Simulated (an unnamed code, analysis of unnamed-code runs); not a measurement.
# ScOF (P2_1/c): the host for defect calculations, part 3 of 3

Aim: the runs on the perfect crystal ScOF (P2_1/c) that a defect calculation needs first.

unnamed code; plane-wave PAW DFT, r2SCAN; relaxation of the host's cell and atoms (the session's first sound run).

So far: The structure; Host cell relaxation; Primitive cell on a dense mesh; Self-consistent run; Defect free supercell relaxed from its symmetric sites.

**6. Defect free supercell relaxed from displaced atoms**

This step: plane-wave PAW DFT, r2SCAN; relaxation of the defect-free supercell from random displacements, a test of the host's stability (unnamed code).

The input, pristine.rattled/input.yaml:

```yaml
crystal:
  lattice:
    - [-6.0640684543, 5.1449317639, 5.1580266713]
    - [4.2741827009, -5.1449317639, 5.1608391129]
    - [6.0640684543, 5.1449317639, -5.1580266713]
  atoms:
    - { symbol: Sc, position: [0.3801091558, 0.4897751062, 0.5821896681] }
    - { symbol: Sc, position: [0.3801091558, 0.9897751062, 0.0821896681] }
    - { symbol: Sc, position: [0.8801091558, 0.4897751062, 0.0821896681] }
    - { symbol: Sc, position: [0.8801091558, 0.9897751062, 0.5821896681] }
    - { symbol: Sc, position: [0.0924145619, 0.2602248938, 0.1403340496] }
    - { symbol: Sc, position: [0.0924145619, 0.7602248938, 0.6403340496] }
    - { symbol: Sc, position: [0.5924145619, 0.2602248938, 0.6403340496] }
    - { symbol: Sc, position: [0.5924145619, 0.7602248938, 0.1403340496] }
    - { symbol: Sc, position: [0.1198908442, 0.0102248938, 0.4178103319] }
    - { symbol: Sc, position: [0.1198908442, 0.5102248938, 0.9178103319] }
    - { symbol: Sc, position: [0.6198908442, 0.0102248938, 0.9178103319] }
    - { symbol: Sc, position: [0.6198908442, 0.5102248938, 0.4178103319] }
    - { symbol: Sc, position: [0.4075854381, 0.2397751062, 0.8596659504] }
    - { symbol: Sc, position: [0.4075854381, 0.7397751062, 0.3596659504] }
    - { symbol: Sc, position: [0.9075854381, 0.2397751062, 0.3596659504] }
    - { symbol: Sc, position: [0.9075854381, 0.7397751062, 0.8596659504] }
    - { symbol: O, position: [0.37926122, 0.278201848, 0.6451512837] }
    - { symbol: O, position: [0.37926122, 0.778201848, 0.1451512837] }
    - { symbol: O, position: [0.87926122, 0.278201848, 0.1451512837] }
    - { symbol: O, position: [0.87926122, 0.778201848, 0.6451512837] }
    - { symbol: O, position: [0.3669494356, 0.471798152, 0.351059372] }
    - { symbol: O, position: [0.3669494356, 0.971798152, 0.851059372] }
    - { symbol: O, position: [0.8669494356, 0.471798152, 0.851059372] }
    - { symbol: O, position: [0.8669494356, 0.971798152, 0.351059372] }
    - { symbol: O, position: [0.12073878, 0.221798152, 0.3548487163] }
    - { symbol: O, position: [0.12073878, 0.721798152, 0.8548487163] }
    - { symbol: O, position: [0.62073878, 0.221798152, 0.8548487163] }
    - { symbol: O, position: [0.62073878, 0.721798152, 0.3548487163] }
    - { symbol: O, position: [0.1330505644, 0.028201848, 0.648940628] }
    - { symbol: O, position: [0.1330505644, 0.528201848, 0.148940628] }
    - { symbol: O, position: [0.6330505644, 0.028201848, 0.148940628] }
    - { symbol: O, position: [0.6330505644, 0.528201848, 0.648940628] }
    - { symbol: F, position: [0.4933476349, 0.3008987945, 0.1348630949] }
    - { symbol: F, position: [0.4933476349, 0.8008987945, 0.6348630949] }
    - { symbol: F, position: [0.9933476349, 0.3008987945, 0.6348630949] }
    - { symbol: F, position: [0.9933476349, 0.8008987945, 0.1348630949] }
    - { symbol: F, position: [0.3339643004, 0.4491012055, 0.9424488404] }
    - { symbol: F, position: [0.3339643004, 0.9491012055, 0.4424488404] }
    - { symbol: F, position: [0.8339643004, 0.4491012055, 0.4424488404] }
    - { symbol: F, position: [0.8339643004, 0.9491012055, 0.9424488404] }
    - { symbol: F, position: [0.0066523651, 0.1991012055, 0.8651369051] }
    - { symbol: F, position: [0.0066523651, 0.6991012055, 0.3651369051] }
    - { symbol: F, position: [0.5066523651, 0.1991012055, 0.3651369051] }
    - { symbol: F, position: [0.5066523651, 0.6991012055, 0.8651369051] }
    - { symbol: F, position: [0.1660356996, 0.0508987945, 0.0575511596] }
    - { symbol: F, position: [0.1660356996, 0.5508987945, 0.5575511596] }
    - { symbol: F, position: [0.6660356996, 0.0508987945, 0.5575511596] }
    - { symbol: F, position: [0.6660356996, 0.5508987945, 0.0575511596] }
basis:
  ecutwfc: 500
  xc_grid: 2
hamiltonian:
  xc: r2scan
kpoints:
  mp_grid: { grid: [1, 1, 1] }
scf:
  occupations: { method: fermi_dirac, width: 0.01 }
  max_iter: 80
output:
  forces: true
relax:
  f_tol: 0.01
  max_steps: 120
  random_displacement: { amplitude: 0.08, seed: 57 }
checkpoint:
  write: "../pristine.rattled.run"
  compress: false
  write_wavefunctions: false
  write_every: 100000
```

Run with:

```bash
$ dft run input.yaml --threads 4 --pin off --max-ram 7536MiB --backend cpu --events-out ev --progress --plain --runs-dir out
```

Numbers of over 12 decimals in the logs are rounded to 6 here.

The program printed:

```text
[...]
Crystal: 48 atoms, lattice volume = 548.882 Å³
Basis set: ecut = 500 eV, 13947 PW (Γ), exchange–correlation on 144×128×144 points (8 copies of the dense FFT grid, shifted against one another)
Bands: 240, of which v1, the nominal top of the filled ones, is band 192 counted from 1 (191 counted from 0)
Symmetry: 1 space group operations
k-points: 1
[...]
SCF iter   1: F=—  HF=-56407.811022 eV  |F-HF|=—  |Δ(HF+E_count)|=         —  Δρ=1.60e-2  dr2=1.48e0  dr2_τ=2.13e0  ethr=1.77e-3  ⟨swp⟩=5.0  Hψ=779  notcnv=0  defer=30
[...]
SCF iter   8: F=-56408.756162 eV  HF=-56408.756162 eV  |F-HF|=2.02e-7  |Δ(HF+E_count)|=   3.14e-6  Δρ=1.20e-5  dr2=7.99e-7  dr2_τ=7.94e-8  ethr=6.51e-10  ⟨swp⟩=3.0  Hψ=743  notcnv=0
SCF 1 converged in 8 iterations: F = -56408.756162 eV  dr2 = 7.99e-7
[...]
relax step   1: F+E_penalty+E_count = -56408.75616200 eV  Δ(F+E_penalty+E_count) = +0.000e0 eV  max|allowed force component| = 2.465e0 eV/Å  Δτ_max = 0.0000 Å  (8 SCF iters, dr2 threshold 2.50e-6 eV, accepted)
[...]
relax step   2: F+E_penalty+E_count = -56410.34102905 eV  Δ(F+E_penalty+E_count) = -1.585e0 eV  max|allowed force component| = 7.354e-1 eV/Å  Δτ_max = 0.1285 Å  (7 SCF iters, dr2 threshold 1.00e-4 eV, accepted)
relax step   3: F+E_penalty+E_count = -56410.74612250 eV  Δ(F+E_penalty+E_count) = -4.051e-1 eV  max|allowed force component| = 3.830e-2 eV/Å  Δτ_max = 0.0940 Å  (6 SCF iters, dr2 threshold 3.38e-5 eV, accepted)
SCF iter   1: F=—  HF=-56410.732745 eV  |F-HF|=—  |Δ(HF+E_count)|=         —  Δρ=1.22e-3  dr2=3.52e-3  dr2_τ=9.30e-2  ethr=1.12e-5  ⟨swp⟩=3.0  Hψ=410  notcnv=0  defer=21
[...]
SCF iter   7: F=-56410.748249 eV  HF=-56410.748249 eV  |F-HF|=5.53e-10  |Δ(HF+E_count)|=   8.91e-9  Δρ=1.78e-6  dr2=1.23e-8  dr2_τ=1.98e-9  ethr=2.60e-11  ⟨swp⟩=4.0  Hψ=558  notcnv=0
SCF 4 converged in 7 iterations: F = -56410.748249 eV  dr2 = 1.23e-8
relax step   4: F+E_penalty+E_count = -56410.74824855 eV  Δ(F+E_penalty+E_count) = -2.126e-3 eV  max|allowed force component| = 2.762e-3 eV/Å  Δτ_max = 0.0182 Å  (7 SCF iters, accepted)
[...]
SCF iter   2: F=-56410.748249 eV  HF=-56410.748249 eV  |F-HF|=1.35e-9  |Δ(HF+E_count)|=   1.43e-9  Δρ=8.86e-7  dr2=3.67e-9  dr2_τ=4.23e-10  ethr=3.21e-12  ⟨swp⟩=3.0  Hψ=526  notcnv=0
SCF 5 converged in 2 iterations: F = -56410.748249 eV  dr2 = 3.67e-9
SCF converged after 2 iterations
Free energy (F): -56410.748249 eV
[...]
Internal energy: -56410.748249 eV  (E = F + TS)
E sigma→0 (E₀):  -56410.748249 eV
Fermi energy:    9.653112 eV
[...]
--- Forces (eV/Å), atoms counted from 1 ---
  atom   1  Sc     0.00245947    -0.00009320     0.00078245
  atom   2  Sc     0.00256756    -0.00012154     0.00168199
  atom   3  Sc     0.00251140    -0.00035261     0.00116429
  atom   4  Sc     0.00215599     0.00033853     0.00146419
  atom   5  Sc    -0.00211014     0.00001250    -0.00112453
  atom   6  Sc    -0.00202227    -0.00090022    -0.00162732
  atom   7  Sc    -0.00248874    -0.00004177    -0.00175708
  atom   8  Sc    -0.00280003    -0.00081550    -0.00122094
  atom   9  Sc    -0.00216224    -0.00041820    -0.00161574
  atom  10  Sc    -0.00224570     0.00000666    -0.00123858
  atom  11  Sc    -0.00250556    -0.00020569    -0.00166727
  atom  12  Sc    -0.00213065     0.00020527    -0.00084193
  atom  13  Sc     0.00188251     0.00028038     0.00097054
  atom  14  Sc     0.00211311    -0.00039976     0.00138249
  atom  15  Sc     0.00212614     0.00029103     0.00118166
  atom  16  Sc     0.00181858     0.00012779     0.00135315
  atom  17  O     -0.00072993     0.00074485     0.00048059
  atom  18  O     -0.00044341     0.00079919     0.00054438
  atom  19  O     -0.00033404     0.00037426     0.00068806
  atom  20  O      0.00014015     0.00063880     0.00030547
  atom  21  O      0.00013530    -0.00008245    -0.00044507
  atom  22  O     -0.00019236     0.00057401    -0.00055560
  atom  23  O      0.00046140     0.00049309    -0.00043152
  atom  24  O     -0.00009828     0.00086039    -0.00035332
  atom  25  O     -0.00011909     0.00028243    -0.00051623
  atom  26  O      0.00059456    -0.00035188    -0.00059469
  atom  27  O      0.00026309    -0.00034258    -0.00033372
  atom  28  O      0.00061926    -0.00035633    -0.00025691
  atom  29  O     -0.00063016    -0.00039144     0.00082557
  atom  30  O      0.00014808    -0.00030233     0.00083566
  atom  31  O     -0.00098700    -0.00020353     0.00045270
  atom  32  O     -0.00018293    -0.00008151     0.00053344
  atom  33  F      0.00054451     0.00128983    -0.00083890
  atom  34  F      0.00155299     0.00045017    -0.00112062
  atom  35  F      0.00135364    -0.00047152    -0.00171407
  atom  36  F      0.00147108     0.00017810    -0.00179212
  atom  37  F     -0.00069843     0.00102790     0.00119512
  atom  38  F     -0.00149681     0.00052616     0.00155466
  atom  39  F     -0.00074988     0.00088472     0.00129583
  atom  40  F     -0.00069958     0.00071514     0.00068437
  atom  41  F     -0.00119066    -0.00010054     0.00170252
  atom  42  F     -0.00102411    -0.00086352     0.00071963
  atom  43  F     -0.00117670    -0.00069323     0.00172366
  atom  44  F     -0.00092897    -0.00137726     0.00066347
  atom  45  F      0.00081623    -0.00031251    -0.00092019
  atom  46  F      0.00080147    -0.00050726    -0.00165401
  atom  47  F      0.00065500    -0.00102285    -0.00114069
  atom  48  F      0.00085098    -0.00104123    -0.00129928
  max |Σ_I F_I| component: 2.11e-3 eV/Å
--- Relaxed structure (4 steps of the walk, 4 accepted, 0 SCFs on fresh bases) ---
  F+E_penalty+E_count = -56410.74824855 eV   max|allowed force component| = 2.762e-3 eV/Å
  atoms:
    - { symbol: Sc, position: [0.381269, 0.491567, 0.583138] }
    - { symbol: Sc, position: [0.381243, 0.991542, 0.083125] }
    - { symbol: Sc, position: [0.881271, 0.491558, 0.083135] }
    - { symbol: Sc, position: [0.881252, 0.991545, 0.583129] }
    - { symbol: Sc, position: [0.093560, 0.261838, 0.141111] }
    - { symbol: Sc, position: [0.093582, 0.761857, 0.641116] }
    - { symbol: Sc, position: [0.593569, 0.261854, 0.641121] }
    - { symbol: Sc, position: [0.593568, 0.761857, 0.141129] }
    - { symbol: Sc, position: [0.121157, 0.011861, 0.418706] }
    - { symbol: Sc, position: [0.121147, 0.511844, 0.918692] }
    - { symbol: Sc, position: [0.621157, 0.011862, 0.918709] }
    - { symbol: Sc, position: [0.621134, 0.511833, 0.418684] }
    - { symbol: Sc, position: [0.408841, 0.241566, 0.860717] }
    - { symbol: Sc, position: [0.408835, 0.741548, 0.360718] }
    - { symbol: Sc, position: [0.908837, 0.241556, 0.360714] }
    - { symbol: Sc, position: [0.908840, 0.741552, 0.860702] }
    - { symbol: O, position: [0.380664, 0.280353, 0.646366] }
    - { symbol: O, position: [0.380651, 0.780336, 0.146362] }
    - { symbol: O, position: [0.880659, 0.280335, 0.146359] }
    - { symbol: O, position: [0.880660, 0.780320, 0.646338] }
    - { symbol: O, position: [0.368008, 0.473057, 0.351743] }
    - { symbol: O, position: [0.368018, 0.973075, 0.851744] }
    - { symbol: O, position: [0.868012, 0.473062, 0.851733] }
    - { symbol: O, position: [0.868004, 0.973062, 0.351736] }
    - { symbol: O, position: [0.121734, 0.223071, 0.355471] }
    - { symbol: O, position: [0.121741, 0.723054, 0.855453] }
    - { symbol: O, position: [0.621745, 0.223076, 0.855476] }
    - { symbol: O, position: [0.621728, 0.723056, 0.355464] }
    - { symbol: O, position: [0.134396, 0.030345, 0.650096] }
    - { symbol: O, position: [0.134393, 0.530318, 0.150082] }
    - { symbol: O, position: [0.634388, 0.030353, 0.150102] }
    - { symbol: O, position: [0.634397, 0.530335, 0.650083] }
    - { symbol: F, position: [0.491999, 0.301704, 0.134958] }
    - { symbol: F, position: [0.492096, 0.801716, 0.634988] }
    - { symbol: F, position: [0.992131, 0.301729, 0.634994] }
    - { symbol: F, position: [0.992123, 0.801732, 0.134990] }
    - { symbol: F, position: [0.335254, 0.451701, 0.941747] }
    - { symbol: F, position: [0.335263, 0.951688, 0.441814] }
    - { symbol: F, position: [0.835234, 0.451668, 0.441738] }
    - { symbol: F, position: [0.835263, 0.951698, 0.941753] }
    - { symbol: F, position: [0.010308, 0.201675, 0.866835] }
    - { symbol: F, position: [0.010374, 0.701704, 0.366863] }
    - { symbol: F, position: [0.510302, 0.201662, 0.366845] }
    - { symbol: F, position: [0.510414, 0.701717, 0.866890] }
    - { symbol: F, position: [0.167134, 0.051700, 0.060044] }
    - { symbol: F, position: [0.167179, 0.551745, 0.560072] }
    - { symbol: F, position: [0.667168, 0.051728, 0.560075] }
    - { symbol: F, position: [0.667183, 0.551730, 0.060113] }
```

Wall time 23 s (4 threads of Intel Xeon Platinum 8259CL at 2.50GHz (Skylake/Cascade Lake), shared host); peak memory 1.1 GiB.

Step by step:

```csv
step,energy less that of the first step (eV),largest force component (eV/Å)
1,0.0000,2.4652
2,-1.5849,0.7354
3,-1.9900,0.0383
4,-1.9921,0.0028
```

The atoms that moved most (Å, from the sites as typed, ahead of the random displacement, the mean shift of all atoms taken out):

```csv
atom,dx,dy,dz,length
F33,0.007,-0.013,-0.014,0.020
F44,-0.007,0.013,0.014,0.020
F48,0.007,0.013,-0.013,0.020
F42,-0.006,0.012,0.013,0.019
F37,-0.006,-0.013,0.013,0.019
F40,-0.007,-0.012,0.013,0.019
F39,-0.007,-0.012,0.013,0.019
F47,0.006,0.012,-0.013,0.019
```

The relaxation ends 42 meV an atom lower than the displaced start, with a largest force component of 0.0028 eV/Å.

**7. What came out**

- primitive cell vectors, lengths: 5.169, 5.145, 5.236 Å
- supercell relaxed in its symmetry less the displaced and relaxed one: 0.000 eV
- energy an atom at the zone centre alone less that on the dense mesh: 0.003 eV

**Reading.** Step 2: First to last step the energy falls by 0.004 eV, across changes of basis; the largest move, 0.014 Å, is that of F12 and 3 other atoms alike. Step 6: The energy fell by 1.992 eV from the randomly displaced start; against the sites as typed, F33 ends farthest off, by 0.02 Å, once the mean shift is taken out. The displaced cell ends within 0.01 eV of the symmetric one relaxed in its symmetry, so no lower structure shows in this supercell. All at zero temperature.

[Logs are printed without paths, hosts, clocks, repeated set-up lines and the standing remarks that a program may print on its own settings, such as how far it seeks lower states.]

[Hosts, paths, dates, database ids (printed as entryN), source tags and the programs' standing remarks are cut or masked in the printed files.]

[Runs of the host that timed out are not shown.]

[For some hosts the program warned that the k-mesh of the response run may be too coarse for force constants and the static dielectric constant; such warnings are not always shown.]
